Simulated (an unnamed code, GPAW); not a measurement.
# RbS3I (model structure): what the settings do to the optical spectrum, part 2 of 2

Aim: to see which settings the spectrum of RbS3I (model structure) depends on. The structure is a model built here, which may or may not match a known phase. It was built so: All K replaced by Rb and O replaced by S in the R3m structure of KIO3. The cell is first relaxed with the unnamed code.

GPAW 26.7.0; DFT, RPBE, plane-wave PAW (GPAW data sets), scalar-relativistic, RPA, optical limit.

So far, electronic dielectric constant ε∞, mean over x, y and z (by symmetry where fewer were run): step 5 (dielectric function, RPA) 3.70.

## (8) One more variant

In this try the input is made faulty on purpose, to show what that does.

Contents of df.py:

```python
from gpaw.response.df import DielectricFunction

df = DielectricFunction('full.gpw', frequencies={'type': 'nonlinear', 'domega0': 0.03, 'omega2': 8},
                        ecut=50,
                        eta=0.2,
                        nbands=83,
                        txt='df.txt')
for direction in ['w']:
    df.get_dielectric_function(xc='RPA', direction=direction, filename=f'df_{direction}.csv')
```

The run is started by

```sh
$ OMP_NUM_THREADS=1 python df.py
```

Numbers of over 12 decimals in the logs are rounded to 6 here.

The program printed:

```text
Using integrator: PointIntegrator
NonLinearFrequencyDescriptor(from 0.000 to 51.418 eV, 469 points)
Nonperiodic BCs:  [False False False]
Using integrator: PointIntegrator
NonLinearFrequencyDescriptor(from 0.000 to 51.418 eV, 469 points)
Nonperiodic BCs:  [False False False]

Calculating chi0 body with:
    Ground state adapter containing:
    Number of spins: 1
    Number of kpoints: 216
    Number of irreducible kpoints: 68
    Number of completely occupied states: 17
    Number of partially occupied states: 17

    Linear response parametrization:
    q_c: [0.0, 0.0, 0.0]
    Number of frequency points: 469
    Planewave cutoff: 50.0
    Number of bands: 83
    Number of planewaves: 185
    Broadening (eta): 0.2

Integrating chi0 body.

Symmetries of q_c:
    Direct symmetries (Uq -> q): 2
    Indirect symmetries (TUq -> q): 2
In total 4 allowed symmetries.

68 groups of equivalent kpoints. 68.518519% reduction.

Integral kind: spectral function

Calculating chi0 optical extensions with:
    Ground state adapter containing:
    Number of spins: 1
    Number of kpoints: 216
    Number of irreducible kpoints: 68
    Number of completely occupied states: 17
    Number of partially occupied states: 17

    Linear response parametrization:
    Number of frequency points: 469
    Planewave cutoff: 50.0
    Number of bands: 83
    Number of planewaves: 185
    Broadening (eta): 0.2
Integrating chi0 head and wings.

Symmetries of q_c:
    Direct symmetries (Uq -> q): 2
    Indirect symmetries (TUq -> q): 2
In total 4 allowed symmetries.

68 groups of equivalent kpoints. 68.518519% reduction.

Integral kind: spectral function wings

--- standard output ---
[traceback left out]
KeyError: 'w'
```

The run ended with an error.

The fault put into the input: a direction that is no axis.

The base run's input doesn't have this fault.

## (9) Scissors of 0.5 eV

The gap is opened by hand; the transitions move up and the static response falls.

df.py: that of step 8 with these lines changed.

```diff
@@ -6,4 +6,5 @@
                         nbands=83,
+                        eshift=0.5,
                         txt='df.txt')
-for direction in ['w']:
+for direction in ['x']:
     df.get_dielectric_function(xc='RPA', direction=direction, filename=f'df_{direction}.csv')
```

The run is started by

```sh
$ OMP_NUM_THREADS=1 python df.py
```

The program printed:

```text
Using integrator: PointIntegrator
NonLinearFrequencyDescriptor(from 0.000 to 51.418 eV, 469 points)
Nonperiodic BCs:  [False False False]
Using integrator: PointIntegrator
NonLinearFrequencyDescriptor(from 0.000 to 51.418 eV, 469 points)
Nonperiodic BCs:  [False False False]

Calculating chi0 body with:
    Ground state adapter containing:
    Number of spins: 1
    Number of kpoints: 216
    Number of irreducible kpoints: 68
    Number of completely occupied states: 17
    Number of partially occupied states: 17

    Linear response parametrization:
    q_c: [0.0, 0.0, 0.0]
[...]
Calculating chi0 optical extensions with:
    Ground state adapter containing:
    Number of spins: 1
    Number of kpoints: 216
    Number of irreducible kpoints: 68
    Number of completely occupied states: 17
    Number of partially occupied states: 17

    Linear response parametrization:
    Number of frequency points: 469
    Planewave cutoff: 50.0
    Number of bands: 83
    Number of planewaves: 185
    Broadening (eta): 0.2
Integrating chi0 head and wings.

Symmetries of q_c:
    Direct symmetries (Uq -> q): 2
    Indirect symmetries (TUq -> q): 2
In total 4 allowed symmetries.

68 groups of equivalent kpoints. 68.518519% reduction.

Integral kind: spectral function wings
```

This step gave:

```
electronic dielectric constant ε∞ along x : 3.917
main peak of Im epsilon, first axis       : 2.839 eV
```

The Im ε has structure finer than the step of the table below, so its rows give means over 1 eV, whole bins alone (the curve runs from 0 to 23.6 eV). Peaks (eV: height): base run 2.4: 2.96, 4.7: 2.61, 7.2: 2.86; scissors of 0.5 eV 2.9: 2.98, 5.2: 2.75, 7.6: 2.87.

The runs together. Im ε against photon energy; means over each step:

| photon energy (eV) | base run | scissors of 0.5 eV |
| --- | --- | --- |
| 1 | 0.390 | 0.126 |
| 2 | 2.33 | 1.24 |
| 3 | 2.47 | 2.77 |
| 4 | 1.50 | 1.94 |
| 5 | 1.49 | 1.85 |
| 6 | 1.33 | 0.982 |
| 7 | 2.62 | 2.04 |
| 8 | 2.60 | 2.76 |
| 9 | 2.50 | 2.62 |
| 10 | 1.90 | 2.23 |
| 11 | 1.27 | 1.68 |
| 12 | 0.910 | 1.01 |
| 13 | 0.842 | 0.909 |
| 14 | 0.772 | 0.810 |
| 15 | 0.739 | 0.792 |
| 16 | 0.654 | 0.695 |
| 17 | 0.613 | 0.649 |
| 18 | 0.527 | 0.574 |
| 19 | 0.490 | 0.517 |
| 20 | 0.478 | 0.496 |
| 21 | 0.390 | 0.438 |
| 22 | 0.354 | 0.371 |
| 23 | 0.356 | 0.348 |

ε∞ along x goes from 4.27 to 3.92.

## (10) Bootstrap kernel with scissors of 1 eV

The bootstrap kernel takes its long-range strength from the dielectric function itself, with no typed parameter.

This step: DFT, RPBE, plane-wave PAW (GPAW data sets), scalar-relativistic, linear-response TDDFT with the bootstrap kernel, optical limit (GPAW 26.7.0).

Contents of df.py:

```python
from gpaw.response.df import DielectricFunction

df = DielectricFunction('full.gpw', frequencies={'type': 'nonlinear', 'domega0': 0.03, 'omega2': 8},
                        ecut=50,
                        eta=0.2,
                        nbands=83,
                        eshift=1,
                        txt='df.txt')
for direction in ['x']:
    df.get_dielectric_function(xc='Bootstrap', direction=direction, filename=f'df_{direction}.csv')
```

The run is started by

```sh
$ OMP_NUM_THREADS=1 python df.py
```

The program printed:

```text
Using integrator: PointIntegrator
NonLinearFrequencyDescriptor(from 0.000 to 51.418 eV, 469 points)
Nonperiodic BCs:  [False False False]
Using integrator: PointIntegrator
NonLinearFrequencyDescriptor(from 0.000 to 51.418 eV, 469 points)
Nonperiodic BCs:  [False False False]

Calculating chi0 body with:
    Ground state adapter containing:
    Number of spins: 1
    Number of kpoints: 216
    Number of irreducible kpoints: 68
    Number of completely occupied states: 17
    Number of partially occupied states: 17

    Linear response parametrization:
    q_c: [0.0, 0.0, 0.0]
[...]
Calculating chi0 optical extensions with:
    Ground state adapter containing:
    Number of spins: 1
    Number of kpoints: 216
    Number of irreducible kpoints: 68
    Number of completely occupied states: 17
    Number of partially occupied states: 17

    Linear response parametrization:
    Number of frequency points: 469
    Planewave cutoff: 50.0
    Number of bands: 83
    Number of planewaves: 185
    Broadening (eta): 0.2
Integrating chi0 head and wings.

Symmetries of q_c:
    Direct symmetries (Uq -> q): 2
    Indirect symmetries (TUq -> q): 2
In total 4 allowed symmetries.

68 groups of equivalent kpoints. 68.518519% reduction.

Integral kind: spectral function wings
```

Read-outs, printed or worked out from the files:

* electronic dielectric constant ε∞ along x: 4.180
* main peak of Im epsilon, first axis: 3.191 eV

The Im ε has structure finer than the step of the table below, so its rows give means over 1 eV, whole bins alone (the curve runs from 0 to 23.6 eV). Peaks (eV: height): base run 2.4: 2.96, 4.7: 2.61, 7.2: 2.86; bootstrap kernel with scissors of 1 eV 3.2: 4.15, 5.7: 3.23, 8.0: 3.38.

The runs together. The Im ε by photon energy; means over each step:

| photon energy (eV) | base run | bootstrap kernel with scissors of 1 eV |
| --- | --- | --- |
| 1 | 0.390 | 0.0942 |
| 2 | 2.33 | 0.687 |
| 3 | 2.47 | 3.53 |
| 4 | 1.50 | 2.97 |
| 5 | 1.49 | 1.85 |
| 6 | 1.33 | 1.79 |
| 7 | 2.62 | 1.73 |
| 8 | 2.60 | 3.14 |
| 9 | 2.50 | 2.78 |
| 10 | 1.90 | 2.47 |
| 11 | 1.27 | 1.80 |
| 12 | 0.910 | 1.18 |
| 13 | 0.842 | 0.886 |
| 14 | 0.772 | 0.828 |
| 15 | 0.739 | 0.769 |
| 16 | 0.654 | 0.729 |
| 17 | 0.613 | 0.644 |
| 18 | 0.527 | 0.603 |
| 19 | 0.490 | 0.520 |
| 20 | 0.478 | 0.488 |
| 21 | 0.390 | 0.472 |
| 22 | 0.354 | 0.384 |
| 23 | 0.356 | 0.349 |

ε∞ along x goes from 4.27 to 4.18. Kernel and scissors change together here, so their effects are mixed.

## (11) Result

Missteps, static runs and runs along another axis are left out of this table.

Results by setting:

| no. | run | electronic dielectric constant ε∞ along x |
| --- | --- | --- |
| 1 | dielectric function, RPA | 4.267 |
| 2 | fewer bands | 4.151 |
| 3 | scissors of 0.5 eV | 3.917 |
| 4 | bootstrap kernel with scissors of 1 eV | 4.180 |

## (12) Outcome

```
electronic dielectric constant ε∞, mean over x, y and z (by symmetry where fewer were run) (RPA) : 3.70
```

ε∞, missteps apart, moves most in “scissors of 0.5 eV, E ∥ x” (-8 %), “fewer bands, E ∥ x” (-3 %) and “bootstrap kernel with scissors of 1 eV, E ∥ x” (-2 %). It changes by under 1 % in “local-field cutoff, 100 eV, E ∥ z”. On the mesh the gap is 1.02 eV and the least direct gap 1.02 eV. Across the runs of step 11 the electronic dielectric constant ε∞ along x runs from 3.92 (scissors of 0.5 eV) to 4.27 (dielectric function, RPA). In the base spectrum excitons and phonon-assisted transitions are missing; RPBE gaps are as a rule too small, which pulls the onset down and ε∞ up. Long-range and bootstrap kernels model the attraction of electron and hole only roughly. Spin-orbit coupling is left out although heavy atoms are present. The curves end at 24 eV, about where the summed bands run out. The cell grew by 25 % in the relaxation, which can come from the guessed start or, where layers or molecules are weakly bound, from the missing dispersion term; a larger cell lowers ε. In the base run the sum runs over mesh points 0.18 Å⁻¹ apart with no interpolation, so peaks are partly noise of the mesh; over so small a direct gap single mesh points weigh heavily, so ε∞, n and their changes from run to run can be far off. Besides steps told in other documents, this task had 2 runs with a known fault of program or setting; those not told in a step above aren't shown.

[Machine, clock and banner lines and Python warnings are left out of the logs.]

[Logs are printed without paths, hosts, clocks, repeated set-up lines and the standing remarks that a program may print on its own settings, such as how far it seeks lower states.]

[Hosts, paths, dates, database ids (printed as entryN), source tags and the programs' standing remarks are cut or masked in the printed files.]
